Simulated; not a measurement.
# Where B_Al puts its levels in the gap of Al2O3 (R-3c)

Wanted: the transition levels of a substitutional impurity in Al2O3 (R-3c), from a cell of 80 host atoms with 1 Al taken out and 1 B put in.

Main program and level: unnamed code; place-levels on PBEsol runs: charge-transition levels and formation energies with image-charge correction and potential alignment at the atomic sites; PAW set soft_1.

**What experiment says.**

For Al2O3, alpha (corundum) (high-purity reference sample), “Multi-petahertz electron interference in Cr:Al2O3 solid-state material” (2018, pmc:5906618) quotes earlier work: band gap (optical band gap of host from absorption) 8.7 eV [literature value quoted for a high-purity sample; optical absorption edge, temperature …].

## 1. Set-up

The cell holds 80 atoms: 31 Al, 1 B and 48 O. Cell: a = 10.278 Å, b = 10.278 Å, c = 10.278 Å, α = 55.3°, β = 55.3°, γ = 55.3°. It derives from Al2O3 (space group R-3c). Nearest the centre at fractional (0.426, 0.426, 0.426): B2 at 0.00 Å, O49 at 1.86 Å, O20 at 1.86 Å, O26 at 1.86 Å, O47 at 1.97 Å, O25 at 1.97 Å, O18 at 1.97 Å, Al1 at 2.66 Å.

Coordinates:

```xyz
80
Lattice="4.7733 2.7559 8.6752 -4.7733 2.7559 8.6752 0.0000 -5.5117 8.6752" Properties=species:S:1:pos:R:3 pbc="T T T"
Al    0.0000    0.0000    8.4317
B     0.0000    0.0000   11.0876
Al    0.0000    0.0000    1.9253
Al    0.0000    0.0000    4.5811
O     0.9268   -1.3779    5.4220
O     1.6567    0.1137    7.5908
O    -1.6567   -0.1137    5.4220
O     0.7299    1.4916    5.4220
O    -0.7299   -1.4916    7.5908
O    -0.9268    1.3779    7.5908
Al    0.0000   -2.7559   12.7694
Al    0.0000   -2.7559   15.4252
Al    0.0000   -2.7559    6.2629
Al    0.0000   -2.7559    8.9188
O     0.9268   -4.1338    9.7597
O     1.6567   -2.6422   11.9285
O    -1.6567   -2.8696    9.7597
O     0.7299   -1.2642    9.7597
O    -0.7299   -4.2475   11.9285
O    -0.9268   -1.3779   11.9285
Al   -2.3867    1.3779   12.7694
Al   -2.3867    1.3779   15.4252
Al   -2.3867    1.3779    6.2629
Al   -2.3867    1.3779    8.9188
O    -1.4598    0.0000    9.7597
O    -0.7299    1.4916   11.9285
O    -4.0434    1.2642    9.7597
O    -1.6567    2.8696    9.7597
O    -3.1166   -0.1137   11.9285
O    -3.3135    2.7559   11.9285
Al   -2.3867   -1.3779   17.1070
Al   -2.3867   -1.3779   19.7628
Al   -2.3867   -1.3779   10.6005
Al   -2.3867   -1.3779   13.2564
O    -1.4598   -2.7559   14.0973
O    -0.7299   -1.2642   16.2661
O    -4.0434   -1.4916   14.0973
O    -1.6567    0.1137   14.0973
O    -3.1166   -2.8696   16.2661
O    -3.3135    0.0000   16.2661
Al    2.3867    1.3779   12.7694
Al    2.3867    1.3779   15.4252
Al    2.3867    1.3779    6.2629
Al    2.3867    1.3779    8.9188
O     3.3135    0.0000    9.7597
O     4.0434    1.4916   11.9285
O     0.7299    1.2642    9.7597
O     3.1166    2.8696    9.7597
O     1.6567   -0.1137   11.9285
O     1.4598    2.7559   11.9285
Al    2.3867   -1.3779   17.1070
Al    2.3867   -1.3779   19.7628
Al    2.3867   -1.3779   10.6005
Al    2.3867   -1.3779   13.2564
O     3.3135   -2.7559   14.0973
O     4.0434   -1.2642   16.2661
O     0.7299   -1.4916   14.0973
O     3.1166    0.1137   14.0973
O     1.6567   -2.8696   16.2661
O     1.4598    0.0000   16.2661
Al    0.0000    2.7559   17.1070
Al    0.0000    2.7559   19.7628
Al    0.0000    2.7559   10.6005
Al    0.0000    2.7559   13.2564
O     0.9268    1.3779   14.0973
O     1.6567    2.8696   16.2661
O    -1.6567    2.6422   14.0973
O     0.7299    4.2475   14.0973
O    -0.7299    1.2642   16.2661
O    -0.9268    4.1338   16.2661
Al    0.0000    0.0000   21.4446
Al    0.0000    0.0000   24.1004
Al    0.0000    0.0000   14.9382
Al    0.0000    0.0000   17.5940
O     0.9268   -1.3779   18.4349
O     1.6567    0.1137   20.6037
O    -1.6567   -0.1137   18.4349
O     0.7299    1.4916   18.4349
O    -0.7299   -1.4916   20.6037
O    -0.9268    1.3779   20.6037
```

Known beforehand: the electronic dielectric constant, (3.29, 3.29, 3.26), and the static one, (9.66, 9.66, 11.75), from a response run on this crystal (DFPT, PBEsol) at that run's own cell.

The cell's shortest repeat is 9.5 Å.

## 2. What was run first

Levels follow from differences of total energies between charge states, each relaxed by itself.

Each atom starts 0.05 Å or so off its site in a random direction: a symmetric start keeps its symmetry, and would miss off-centre moves and Jahn–Teller distortions. Forces are taken at one point at (¼, ¼, ¼). The cell holds 1 electron more than the neutral one, with a uniform background that keeps it neutral on the whole. The electron count is odd, so at least one spin is unpaired; this run locks the moment at 1 μB.

The sampling was tested on the host first: at the k-points planned (1x1x1 shifted 0.25 0.25 0.25) its energy lies 0.004 eV an atom from the dense-mesh value, under the bound of 0.02 eV set for this test; that bounds the host's error, not the defect's.

One state's input; the others differ in charge, spin, start and seed, and in occupations where the table says so.

qm1_M1.relax/input.yaml

```yaml
crystal:
  lattice:
    - [2.38665266, 1.37793456, 4.33762254]
    - [-2.38665266, 1.37793456, 4.33762254]
    - [0.0, -2.75586912, 4.33762254]
  atoms:
    - { symbol: Al, position: [0.6479532, 0.6479532, 0.6479532] }
    - { symbol: Al, position: [0.8520468, 0.8520468, 0.8520468] }
    - { symbol: Al, position: [0.1479532, 0.1479532, 0.1479532] }
    - { symbol: Al, position: [0.3520468, 0.3520468, 0.3520468] }
    - { symbol: O, position: [0.44416831, 0.05583169, 0.75] }
    - { symbol: O, position: [0.94416831, 0.25, 0.55583169] }
    - { symbol: O, position: [0.05583169, 0.75, 0.44416831] }
    - { symbol: O, position: [0.75, 0.44416831, 0.05583169] }
    - { symbol: O, position: [0.25, 0.55583169, 0.94416831] }
    - { symbol: O, position: [0.55583169, 0.94416831, 0.25] }
  supercell: [2, 2, 2]
  defects: [{ substitution: { at: 1, symbol: B } }]
total_charge: -1
basis:
  ecutwfc: 420
  xc_grid: 2
hamiltonian:
  xc: pbesol
  pseudopotentials: { kind: paw, paw: { folder: soft_1 }, xc_functional: pbe }
kpoints:
  mp_grid: { grid: [1, 1, 1], shift: [0.25, 0.25, 0.25] }
magnetization:
  spin_polarized: true
  initial_magnetization: 1
  spin_locking: { lock_magnetization: hard }
scf:
  occupations: { method: fixed }
  max_iter: 60
output:
  forces: true
  charged_corrections: { epsilon: [3.29, 3.29, 3.26], static_epsilon: [9.66, 9.66, 11.75] }
relax:
  f_tol: 0.02
  max_steps: 80
  random_displacement: { amplitude: 0.05, seed: 3156 }
checkpoint:
  write: "../qm1_M1.relax.run"
  compress: false
  write_wavefunctions: true
  write_every: 100000
```

Run with:

```console
$ dft run input.yaml --threads 4 --pin off --max-ram 7536MiB --backend cpu --events-out ev --progress --plain --runs-dir out
```

The relaxed structure is kept and the sampling changed to a 2×2×2 shifted mesh.

The run of this state that the levels use, under PBEsol:

qm1_M1.point/input.yaml

```yaml
crystal:
  checkpoint: "../qm1_M1.relax.run"
  host: checkpoint
total_charge: -1
basis:
  ecutwfc: 420
  xc_grid: 2
hamiltonian:
  xc: pbesol
  pseudopotentials: { kind: paw, paw: { folder: soft_1 }, xc_functional: pbe }
kpoints:
  mp_grid: { grid: [2, 2, 2], shift: [0.5, 0.5, 0.5] }
magnetization:
  spin_polarized: true
  initial_magnetization: 1
  spin_locking: { lock_magnetization: hard }
scf:
  occupations: { method: fermi_dirac, width: 0.01 }
  max_iter: 60
output:
  forces: true
  eigenvalues: true
  charged_corrections:
    epsilon: [3.29, 3.29, 3.26]
    static_epsilon: [9.66, 9.66, 11.75]
    defect_position: [0.426023, 0.426023, 0.426023]
  eigenstates: { localisation: true }
  populations: true
  efg: {}
  band_densities: [{ bands: [v1, v1] }, { bands: [c1, c1] }]
  write_density: true
  write_potential: true
  volumetric_format: npy
  elf: true
checkpoint:
  read: "../qm1_M1.relax.run"
  write: "../qm1_M1.point.run"
  compress: false
  write_wavefunctions: false
  write_every: 100000
```

Relaxations under PBEsol at one point at (¼, ¼, ¼); times on 4 threads of Arm Neoverse V1, shared host:

| charge | moment (μB) | occupations | outcome | steps | largest displacement against the far atoms (Å) | time |
| --- | --- | --- | --- | --- | --- | --- |
| −1 | 1 | fixed | converged | 10 | 0.58 | 2.8 min |
| 0 | 0 | fixed | converged | 9 | 0.81 | 69 s |
| +1 | 1 | fixed | converged | 10 | 0.82 | 4.3 min |

Single points under PBEsol at a 2×2×2 shifted mesh; times on 4 threads of Arm Neoverse V1, shared host:

| charge | moment (μB) | occupations | outcome | time |
| --- | --- | --- | --- | --- |
| −1 | 1 | fermi-dirac | converged | 2.8 min |
| 0 | 0 | fermi-dirac | converged | 68 s |
| +1 | 1 | fermi-dirac | converged | 2.7 min |

Distances (Å) from B2 to the nearest atoms after relaxation with PBEsol:

| charge | moment (μB) | 1. | 2. | 3. | 4. | 5. | 6. |
| --- | --- | --- | --- | --- | --- | --- | --- |
| −1 | 1 | O 1.52 | O 1.52 | O 1.52 | O 2.60 | O 2.60 | O 2.60 |
| 0 | 0 | O 1.42 | O 1.42 | O 1.42 | O 2.73 | O 2.73 | O 2.73 |
| +1 | 1 | O 1.41 | O 1.41 | O 1.41 | O 2.76 | O 2.76 | O 2.76 |

## 3. Placing the levels, PBEsol

A charged cell interacts with its images and the background, and its potential has another zero than the host's. place-levels removes the first by a point-charge model, screened by the static dielectric constant since the ions have relaxed around the charge, and the second by comparing potentials at atoms far from the defect.

The host is a run of the defect-free crystal in the same cutoffs, grids and k-points, so that basis and sampling errors cancel in part in the differences. The host is run in a cell of 10 atoms on a matching mesh. Its band edges are searched through the zone by a band path, so the gap is smaller than, or equal to, that on the mesh. Chemical potentials are energies per atom of Al (fcc) and B (alpha-rhombohedral (B12)), run with the same functional and cutoff.

levels.point.yaml

```yaml
host:
  run: host.point.run
states: [qm1_M1.point.run, q0.point.run, qp1_M1.point.run]
geometry_from:
  qm1_M1.point.run: qm1_M1.relax.run
  q0.point.run: q0.relax.run
  qp1_M1.point.run: qp1_M1.relax.run
  host.point.run: host.relax.run
chemical_potentials:
  Al:
    energy: -524.554572
    dataset: <sha256 of the dataset>
  B:
    energy: -152.669504
    dataset: <sha256 of the dataset>
epsilon: [3.29, 3.29, 3.26]
static_epsilon: [9.66, 9.66, 11.75]
vertical:
  - { from: qm1_M1.point.run, to: qm1_M1.point_neutral.run }
  - { from: qp1_M1.point.run, to: qp1_M1.point_neutral.run }
```

Run with:

```console
$ dft place-levels levels.point.yaml -- --threads 4 --pin off --max-ram 7536MiB
```

Numbers of over 12 decimals in the logs are rounded to 6 here.

The program printed:

```text
[... repeated set-up lines and file paths are left out, and long positions are rounded to six places ...]
(+1/0) 0.246 eV above the valence edge, 5.792 eV under the conduction edge
(0/-1) 6.208 eV above the valence edge (+6.211 eV without the band-filling correction), in the conduction band
formation energy of charge +1: +3.103 eV with the Fermi level at the valence edge
formation energy of charge 0: +3.349 eV with the Fermi level at the valence edge
formation energy of charge -1: +9.557 eV with the Fermi level at the valence edge
vertical -1 to 0: no energy, since no alignment is typed
  the change from vertical[0].from (qm1_M1.point.run) to vertical[0].to (qm1_M1.point_neutral.run): by its potential at epsilon [3.29, 3.29, 3.26] it stands at 0.432 0.431 0.433, with an rms radius of about 1.5 Å (0.8 0.8 0.8 Å across the planes of the cell's [...]
vertical +1 to 0: no energy, since no alignment is typed
  the change from vertical[1].from (qp1_M1.point.run) to vertical[1].to (qp1_M1.point_neutral.run): by its potential at epsilon [3.29, 3.29, 3.26] it stands at 0.374 0.380 0.376, with an rms radius of about 2.8 Å (1.6 1.6 1.6 Å across the planes of the cell's [...]
  edges by pbesol, gap 6.038 eV; the host is sampled to repeats of 19.09 Å
  the defect's cells are sampled to repeats of 19.09 Å, like sampling
  charge +1: -43463.6803 eV with its correction of +0.064 eV, at epsilon [9.66, 9.66, 11.75], aligned at sites: -0.1651 eV, mean over 29 atomic sites at or beyond 4.77 Å from the defect at [0.4260, 0.4260, 0.4260], with +0.001504 for the charge's moments and [...]
  states[2] (qp1_M1.point.run): levels filled in part (TS 0.009 eV): its energy is of no whole electron's
  charge 0: +0.000 eV for its dipole among its images, +0.224 omitted
  charge -1: -43442.2130 eV with its correction of +0.364 eV, at epsilon [9.66, 9.66, 11.75], aligned at sites: -0.1355 eV, mean over 29 atomic sites at or beyond 4.77 Å from the defect at [0.4260, 0.4260, 0.4260], with +0.001067 for the charge's moments and [...]
  of states[2] (qp1_M1.point.run): it parts from the run at its places by a charge that spreads by about 1.6 Å along one vector (1.4 Å or more is wide), by its potential at epsilon [3.29, 3.29, 3.26], taken for that of held ions (one typed too small widens [...]
  of states[1] (q0.point.run): the far atoms show a dipole or second moment of the defect's charge, for which the correction takes or leaves out 0.224 eV: further moments aren't read, and the relaxed atoms' own pattern can pass for one, so compare a larger [...]
  of states[0] (qm1_M1.point.run): a band-filling correction moves a carrier to the host's band edge, which changes its energy by -0.003 eV; [...]
  of vertical[0].from (qm1_M1.point.run): its displacements don't fall off away from the defect: farther atoms stand 0.02 Å off the host's places. [...]
  of vertical[0].to (qm1_M1.point_neutral.run): its displacements don't fall off away from the defect: farther atoms stand 0.02 Å off the host's places. [...]
  vertical[1].from (qp1_M1.point.run): levels filled in part (TS 0.009 eV): its energy is of no whole electron's
  of vertical[1].from (qp1_M1.point.run): its displacements don't fall off away from the defect: farther atoms stand 0.02 Å off the host's places. [...]
  of vertical[1].to (qp1_M1.point_neutral.run): its displacements don't fall off away from the defect: farther atoms stand 0.02 Å off the host's places. [...]
```

Run time: 0.37 s. Hardware: 4 threads of Arm Neoverse V1, shared host.

Levels between the charges placed, in eV above the valence top:

|  | gap (eV) | (+1/0) | (0/−1) |
| --- | --- | --- | --- |
| PBEsol | 6.04 | 0.25 | 6.21 |

Corrections by state:

| charge | moment (μB) | image terms and alignment (eV) | band filling (eV) | ε used | over the lowest of its charge, as the program ranks them, band filling apart (eV) |
| --- | --- | --- | --- | --- | --- |
| +1 | 1.0 | 0.064 | - | principal values (9.66, 9.66, 11.75) | 0.000 |
| 0 | 0.0 | 0.000 | - | - | 0.000 |
| −1 | 1.0 | 0.364 | -0.003 | principal values (9.66, 9.66, 11.75) | 0.000 |

The charged structures listed were also run neutral, and place-levels reads from each pair, by the potential or the spins, how wide the charge is by which they differ; that can be the carrier of either run.

| charge | rms radius (Å) | spread where it is widest against the cell (Å) | wide from (Å) | reading |
| --- | --- | --- | --- | --- |
| +1 | 2.8 | 1.61 | 1.36 | wide |
| −1 | 1.5 | 0.84 | 1.36 | narrow |

The neutral runs of these pairs need not share the spin of the lowest neutral state, and very wide values only mean spread over the cell.

From the program's caveats on the states, each cut to its opening words:

- charge +1 (1 μB): it parts from the run at its places by a charge that spreads by about 1.6 Å along one vector (1.4 Å or more is wide), by its potential at epsilon [3.29, 3.29, [...]
- charge +1 (1 μB): the far atoms show a dipole or second moment of the defect's charge, for which the correction takes or leaves out 0.168 eV: further moments aren't read, and [...]
- charge +1 (1 μB), −1 (1 μB): its displacements don't fall off away from the defect: farther atoms stand 0.02 Å off the host's places
- charge 0: the far atoms show a dipole or second moment of the defect's charge, for which the correction takes or leaves out 0.224 eV: further moments aren't read, and [...]
- charge 0: its displacements don't fall off away from the defect: farther atoms stand 0.019 Å off the host's places
- charge −1 (1 μB): a band-filling correction moves a carrier to the host's band edge, which changes its energy by -0.003 eV
- charge −1 (1 μB): the far atoms show a dipole or second moment of the defect's charge, for which the correction takes or leaves out 0.085 eV: further moments aren't read, and [...]

The host's formation energy from the elements is -3.093 eV per atom; it sets how far the chemical potentials can move.

Limit set by the element alone; other compounds of these elements are not counted. Chemical potentials from the elements' reference states: Al 0.00 eV, O -5.15 eV, B 0.00 eV. Formation energies (Al-rich), with the Fermi level at the valence top and at the conduction bottom (gap 6.04 eV):

| charge | at valence top (eV) | at conduction bottom (eV) | correction included (eV) |
| --- | --- | --- | --- |
| +1 | 3.10 | 9.14 | 0.06 |
| 0 | 3.35 | 3.35 | 0.00 |
| −1 | 9.56 | 3.52 | 0.36 |

```tsv
Fermi level (eV)	lowest formation energy (eV)
0.00	3.10
0.55	3.35
1.10	3.35
1.65	3.35
2.19	3.35
2.74	3.35
3.30	3.35
3.84	3.35
4.39	3.35
4.94	3.35
5.49	3.35
6.04	3.35
```

Limit set by the element alone; other compounds of these elements are not counted. Chemical potentials from the elements' reference states: O 0.00 eV, Al -7.73 eV, B 0.00 eV. Formation energies (O-rich), with the Fermi level at the valence top and at the conduction bottom (gap 6.04 eV):

| charge | at valence top (eV) | at conduction bottom (eV) | correction included (eV) |
| --- | --- | --- | --- |
| +1 | -4.63 | 1.41 | 0.06 |
| 0 | -4.38 | -4.38 | 0.00 |
| −1 | 1.82 | -4.21 | 0.36 |

```tsv
Fermi level (eV)	lowest formation energy (eV)
0.00	-4.63
0.55	-4.38
1.10	-4.38
1.65	-4.38
2.19	-4.38
2.74	-4.38
3.30	-4.38
3.84	-4.38
4.39	-4.38
4.94	-4.38
5.49	-4.38
6.04	-4.38
```

## 4. Effect of the sampling

The relaxations' own energies give the levels at their sampling, for comparison.

levels.relax_mesh.yaml

```yaml
host:
  run: host.relax.run
states: [qm1_M1.relax.run, q0.relax.run, qp1_M1.relax.run]
chemical_potentials:
  Al:
    energy: -524.554572
    dataset: <sha256 of the dataset>
  B:
    energy: -152.669504
    dataset: <sha256 of the dataset>
```

Run with:

```console
$ dft place-levels levels.relax_mesh.yaml -- --threads 4 --pin off --max-ram 7536MiB
```

The program printed:

```text
(+1/0) 0.261 eV above the valence edge, 5.775 eV under the conduction edge
(0/-1) 6.148 eV above the valence edge, in the conduction band
formation energy of charge +1: +3.078 eV with the Fermi level at the valence edge
formation energy of charge 0: +3.339 eV with the Fermi level at the valence edge
formation energy of charge -1: +9.487 eV with the Fermi level at the valence edge
  edges by pbesol, gap 6.036 eV; the host is sampled to repeats of 9.55 Å
[... the lines on each state left out ...]
```

Wall time 0.12 s (4 threads).

Levels between neighbouring charges, in eV above the valence top:

|  | gap (eV) | (+1/0) | (0/−1) |
| --- | --- | --- | --- |
| one point at (¼, ¼, ¼) | 6.04 | 0.26 | 6.15 |
| a 2×2×2 shifted mesh | 6.04 | 0.25 | 6.21 |

Going from one point at (¼, ¼, ¼) to a 2×2×2 shifted mesh moves the levels that carry no band-filling term by up to 0.01 eV and formation energies against the elements by up to 0.07 eV; band-filling terms, which differ between samplings, are in these energies.

## 5. What came out

| Item | Value |
| --- | --- |
| gap of the host | 6.04 eV (PBEsol) |
| level (plus 1/0) | 0.25 eV above the valence top |
| level (0/minus 1) | 6.21 eV above the valence top, past the conduction bottom (6.21 eV above the valence top without the band-filling term) |
| lowest of the charges placed, just above the valence top (0.02 eV) | +1 |
| lowest of the charges placed, just below the conduction bottom (0.02 eV) | 0 |
| lowest formation energy at mid-gap of the charges run, Al-rich | 3.35 eV |
| lowest formation energy at mid-gap of the charges run, O-rich | -4.38 eV |

**Reading.** Of the charges placed (−1, 0 and +1), the lowest changes at 0.25 eV (+1/0) above the valence top, in a gap of 6.04 eV. Charges above +1 were not placed, so these runs say nothing of levels that involve them. States placed: +1 at 1 μB; 0 at 0 μB; −1 at 1 μB. Other spin states or structures, where not listed, weren't placed. At charge 0 and +1 the atom put in ends up to 0.8 Å from its starting place, so the name tells the start alone and the levels can join different sites. B is taken at its element; compounds, which aren't counted here, bound the chemical potentials and would shift these formation energies. The lowest formation energy (O-rich) is negative across the gap, so the defect would form by itself: these chemical potentials lie beyond what competing compounds allow, or the host is unstable against it. Going from one point at (¼, ¼, ¼) to a 2×2×2 shifted mesh moves the levels that carry no band-filling term by up to 0.01 eV and formation energies against the elements by up to 0.07 eV; band-filling terms, which differ between samplings, are in these energies. Keep in mind: PBEsol makes the gap too small and tends to spread out bound carriers; where a gas molecule sets a chemical potential or the host's formation energy, its binding is uncorrected; force components of up to 0.15 eV/Å remain in a run at the final settings.

Calculation against experiment:

```
                                                                                                 quantity  measured           PBEsol
band gap (least gap of the host; the measured gap is an optical one, which needn't be the least gap) (eV)       8.7  6.04 (-2.66 eV)
```

Measured values from pmc:5906618 (2018).

How well it matches: The band gap is off by -2.66 eV: a clear miss. Local and semilocal functionals usually give gaps below the measured ones. An optical gap can lie under the band gap by the exciton's binding. Zero-point and thermal motion shift the measured gap.

[Logs are printed without paths, hosts, clocks, repeated set-up lines and the standing remarks that a program may print on its own settings, such as how far it seeks lower states.]

[Hosts, paths, dates, database ids (printed as entryN), source tags and the programs' standing remarks are cut or masked in the printed files.]

[Where a table of states has a column of steps, it counts the stored structures, which are thinned; the runs took as many ionic steps or more.]

[A defect's name tells the site on which it was built; relaxed atoms can leave that site.]

[For some hosts the program warned that the k-mesh of the response run may be too coarse for force constants and the static dielectric constant; such warnings are not shown here.]
